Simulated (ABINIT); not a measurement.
**Li2O (Fm-3m): Bethe-Salpeter spectra with ABINIT**

How far does the k mesh set the exciton binding of Li2O (Fm-3m)?

Program: ABINIT 10.8.3. Level of theory: LDA and many-body steps on it, plane waves. Results are calculated unless marked as measured.

## Step 1: The starting structure

The structure is cubic, space group Fm-3m (No. 225). The conventional cell has a = 4.610 Å, b = 4.610 Å, c = 4.610 Å, α = 90.00°, β = 90.00°, γ = 90.00°. Nearest to Li lie 4 O at 2.00 Å. Nearest to O lie 8 Li at 2.00 Å. Farther neighbours and most contacts between anions are not listed.

The cell and positions come from the Crystallography Open Database and are kept as given unless a step says otherwise.

## Step 2: Empty states on the mesh, 6×6×6 mesh, 69 bands

This step: ABINIT 10.8.3; DFT, LDA, plane waves, norm-conserving pseudopotentials.

The sums over transitions need many empty states on a uniform mesh; this step solves for them.

The input, run.abi:

```
acell 3*1.0 Angstrom
rprim 
  -0.000000000000 2.305000000000 2.305000000000
  2.305000000000 0.000000000000 2.305000000000
  2.305000000000 2.305000000000 -0.000000000000
ntypat 2
znucl 3 8
natom 3
typat 1 1 2
xred 
  0.250000000000 0.250000000000 0.250000000000
  0.750000000000 0.750000000000 0.750000000000
  0.000000000000 0.000000000000 0.000000000000
pp_dirpath "pseudos"
pseudos "Li.upf, O.upf"
ecut 36
ngkpt 6 6 6
nshiftk 1
shiftk 0 0 0
kptopt 1
chksymbreak 0
irdden 1
istwfk *1
nband 69
prtvol 0
optdriver 6
gwr_task "HDIAGO"
paral_kgb 0
occopt 1
indata_prefix "in"
outdata_prefix "out"
tmpdata_prefix "tmp"
```

The run is started by

```bash
OMP_NUM_THREADS=1 mpirun -n 4 abinit run.abi > log
```

Numbers of over 12 decimals in the logs are rounded to 6 here.

Output:

```text
.Version 10.8.3 of ABINIT. v10.8.2 released Aug 2026.

 Symmetries : space group Fm -3 m (#225); Bravais cF (face-center cubic)
[... echo of the input left out ...]
== DATASET  1 ==================================================================
-   mpi_nproc: 4, omp_nthreads: 1 (-1 if OMP is not activated)

--- !DatasetInfo
iteration_state: {dtset: 1, }
dimensions: {natom: 3, nkpt: 16, mband: 69, nsppol: 1, nspinor: 1, nspden: 1, mpw: 1724, }
cutoff_energies: {ecut:  36.0, pawecutdg:  -1.0, }
[...]
Indirect band gap semiconductor
 Fundamental gap:     4.840 (eV)
   VBM:     0.575 (eV) at k: [ 0.0000E+00,  0.0000E+00,  0.0000E+00]
   CBM:     5.416 (eV) at k: [ 5.0000E-01,  5.0000E-01,  0.0000E+00]
 Direct gap:         5.307 (eV) at k: [ 0.0000E+00,  0.0000E+00,  0.0000E+00]

== END DATASET(S) ==============================================================
================================================================================

 -outvars: echo values of variables after computation  --------
           etotal      0.0000000000E+00
            nband          69
             nkpt          16
          spgroup         225
 [... the other variables as echoed above ...]

 Calculation completed.
```

Wall time 21 s (4 MPI ranks of Arm Neoverse V1, shared host); peak memory 0.87 GiB; 84 s of CPU time.

This step gave:

| Quantity | Value |
| --- | --- |
| gap | 4.840 eV |
| k of the valence top | 0, 0, 0 |
| k of the conduction bottom | 0.5, 0.5, 0 |
| least direct gap | 5.307 eV |
| k points computed | 16 |
| lowest point of the top converged band, above the valence top | 89.7239 eV |

On this mesh the gap is 4.840 eV.

The density comes from a self-consistent run that is not shown.

## Step 3: Screening, 6×6×6 mesh, 61 bands, screening to 163.3 eV

The RPA dielectric matrix is built and inverted for each q.

This step: RPA screening on LDA, plane waves, norm-conserving pseudopotentials.

run.abi: that of step 2 with these lines changed.

```diff
@@ -21,10 +21,11 @@
 chksymbreak 0
-irdden 1
 istwfk *1
-nband 69
-prtvol 0
-optdriver 6
-gwr_task "HDIAGO"
-paral_kgb 0
 occopt 1
+irdwfk 1
+optdriver 3
+nband 61
+ecuteps 6
+inclvkb 2
+awtr 1
+symchi 1
 indata_prefix "in"
```

Output:

```text
.Version 10.8.3 of ABINIT. v10.8.2 released Aug 2026.

 Symmetries : space group Fm -3 m (#225); Bravais cF (face-center cubic)
[... echo of the input left out ...]
== DATASET  1 ==================================================================
-   mpi_nproc: 4, omp_nthreads: 1 (-1 if OMP is not activated)

--- !DatasetInfo
iteration_state: {dtset: 1, }
dimensions: {natom: 3, nkpt: 16, mband: 61, nsppol: 1, nspinor: 1, nspden: 1, mpw: 1724, }
cutoff_energies: {ecut:  36.0, pawecutdg:  -1.0, }
[...]
--------------------------------------------------------------------------------
[... chi0 elements left out ...]
 For q-point:  0.000010 0.000020 0.000030
  dielectric constant =   2.7786
  dielectric constant without local fields =   3.0399

  Average fulfillment of the sum rule on Im[epsilon] for q-point    1 :     66.93  [%]
[... wings left out ...]
  q-point number  2        q = ( 0.166667, 0.000000, 0.000000) [r.l.u.]
--------------------------------------------------------------------------------
[... chi0 elements left out ...]
  Average fulfillment of the sum rule on Im[epsilon] for q-point    2 :     83.38  [%]

 [... 14 further q-points ...]
```

It took 32 s on 4 MPI ranks; peak memory 0.63 GiB; 2.2 min of CPU time.

This step gave:

```
ε∞ with local fields, on this mesh, along the program's q direction : 2.779
the same without local fields                                       : 3.040
plasma frequency                                                    : 25.99 eV
plane waves in the screening matrix                                 : 113
```

Local fields lower ε∞ by 9 %.

## Step 4: Self-energy, 6×6×6 mesh, 61 bands, screening to 163.3 eV

The self-energy is evaluated for the states that the input lists, and the levels follow from it, in one-shot runs by the linearised quasiparticle equation.

This step: G0W0 on LDA, plane waves, norm-conserving pseudopotentials.

run.abi: that of step 3 with these lines changed.

```diff
@@ -24,8 +24,17 @@
 irdwfk 1
-optdriver 3
+optdriver 4
 nband 61
+gwcalctyp 0
+ecutsigx 36
+symsigma 1
+nkptgw 2
+kptgw 
+  0.0000000000 0.0000000000 0.0000000000
+  0.5000000000 0.5000000000 0.0000000000
+bdgw 
+  4 10
+  5 9
 ecuteps 6
-inclvkb 2
-awtr 1
-symchi 1
+irdscr 1
+ppmodel 1
 indata_prefix "in"
```

Output:

```text
.Version 10.8.3 of ABINIT. v10.8.2 released Aug 2026.

 Symmetries : space group Fm -3 m (#225); Bravais cF (face-center cubic)
[... echo of the input left out ...]
== DATASET  1 ==================================================================
-   mpi_nproc: 4, omp_nthreads: 1 (-1 if OMP is not activated)

--- !DatasetInfo
iteration_state: {dtset: 1, }
dimensions: {natom: 3, nkpt: 16, mband: 61, nsppol: 1, nspinor: 1, nspden: 1, mpw: 1724, }
cutoff_energies: {ecut:  36.0, pawecutdg:  -1.0, }
[...]
Band     E0 <VxcDFT>   SigX SigC(E0)      Z dSigC/dE  Sig(E)    E-E0       E
[...]
8  13.891 -12.976  -5.959  -4.464   0.810  -0.234 -10.907   2.070  15.961
        9  13.891 -12.976  -5.959  -4.464   0.810  -0.234 -10.907   2.070  15.961

== END DATASET(S) ==============================================================
================================================================================

 -outvars: echo values of variables after computation  --------
           etotal      0.0000000000E+00
            nband          61
             nkpt          16
          spgroup         225
 [... the other variables as echoed above ...]

 Calculation completed.
```

It took 5.7 s on 4 MPI ranks; peak memory 0.51 GiB.

Numbers from this step:

* G0W0 gap on the points computed: 7.362 eV
* starting gap on the mesh: 4.840 eV
* k of the valence top: 0, 0, 0
* k of the conduction bottom: 0.5, 0.5, 0
* least direct G0W0 gap on the computed points: 7.832 eV

The gap on the mesh goes from 4.84 eV to 7.36 eV, a correction of +2.52 eV.

The gap opens by 2.522 eV; the next steps shift the empty bands rigidly by 2.525 eV.

## Step 5: Dielectric constant by perturbation theory

The response to a uniform field gives ε∞, a yardstick for the screening that GW builds on its mesh.

This step: DFT, LDA, linear response to an electric field, plane waves, norm-conserving pseudopotentials.

The input, run.abi:

```
acell 3*1.0 Angstrom
rprim 
  -0.000000000000 2.305000000000 2.305000000000
  2.305000000000 0.000000000000 2.305000000000
  2.305000000000 2.305000000000 -0.000000000000
ntypat 2
znucl 3 8
natom 3
typat 1 1 2
xred 
  0.250000000000 0.250000000000 0.250000000000
  0.750000000000 0.750000000000 0.750000000000
  0.000000000000 0.000000000000 0.000000000000
pp_dirpath "pseudos"
pseudos "Li.upf, O.upf"
ecut 36
ngkpt 8 8 8
nshiftk 1
shiftk 0.5 0.5 0.5
chksymbreak 0
ndtset 3
nband 6
occopt 1
istwfk *1
nstep 60
tolwfr1 1e-18
iscf2 -3
rfelfd2 2
kptopt2 2
getwfk2 1
tolwfr2 1e-18
rfelfd3 3
kptopt3 2
getwfk3 1
getddk3 2
tolvrs3 1e-08
rfdir 1 1 1
nqpt2 1
nqpt3 1
qpt 0 0 0
prtwf3 0
prtden 0
optforces1 0
optstress1 0
kptopt1 1
indata_prefix "in"
outdata_prefix "out"
tmpdata_prefix "tmp"
```

Output:

```text
.Version 10.8.3 of ABINIT. v10.8.2 released Aug 2026.

 DATASET    1 : space group Fm -3 m (#225); Bravais cF (face-center cubic)
[... echo of the input left out ...]
== DATASET  1 ==================================================================
-   mpi_nproc: 4, omp_nthreads: 1 (-1 if OMP is not activated)

--- !DatasetInfo
iteration_state: {dtset: 1, }
dimensions: {natom: 3, nkpt: 60, mband: 6, nsppol: 1, nspinor: 1, nspden: 1, mpw: 1726, }
cutoff_energies: {ecut:  36.0, pawecutdg:  -1.0, }
[...]
(from electric field response)
   if specified in the inputs, charge neutrality has been imposed
     j1       j2             matrix element
  dir pert dir pert     real part    imaginary part

[...]
2    3   3    5         0.0000000000         0.0000000000
   3    3   3    5        -1.8040205158         0.0000000000

== END DATASET(S) ==============================================================
================================================================================

 -outvars: echo values of variables after computation  --------
          spgroup         225
 [... the other variables as echoed above ...]

 Calculation completed.
```

The job ended after 84 s (4 MPI ranks; peak memory 0.41 GiB; 5.6 min of CPU time).

The field response gives a mean ε∞ of 2.91, which the model screening below takes as its input.

(Continued in part 2 of 4.)

[Paths, hosts, dates, memory and timing lines, banners, echoed tables and standing remarks are left out of the program output.]

[Logs are printed without paths, hosts, clocks, repeated set-up lines and the standing remarks that a program may print on its own settings, such as how far it seeks lower states.]

[Runs of the session that timed out or met a known fault of the program may be left out.]

[Hosts, paths, dates, database ids (printed as entryN), source tags and the programs' standing remarks are cut or masked in the printed files.]

[G0W0 gaps are taken among the corrected bands and points alone; a level outside them can change the order at an edge.]

[Where the unnamed code stands beside ABINIT at settings called matched, ABINIT's density can come from a denser mesh and the files from another edition; pairs whose starting gaps differed by over 0.03 eV were left out, so agreement reads better than it is.]
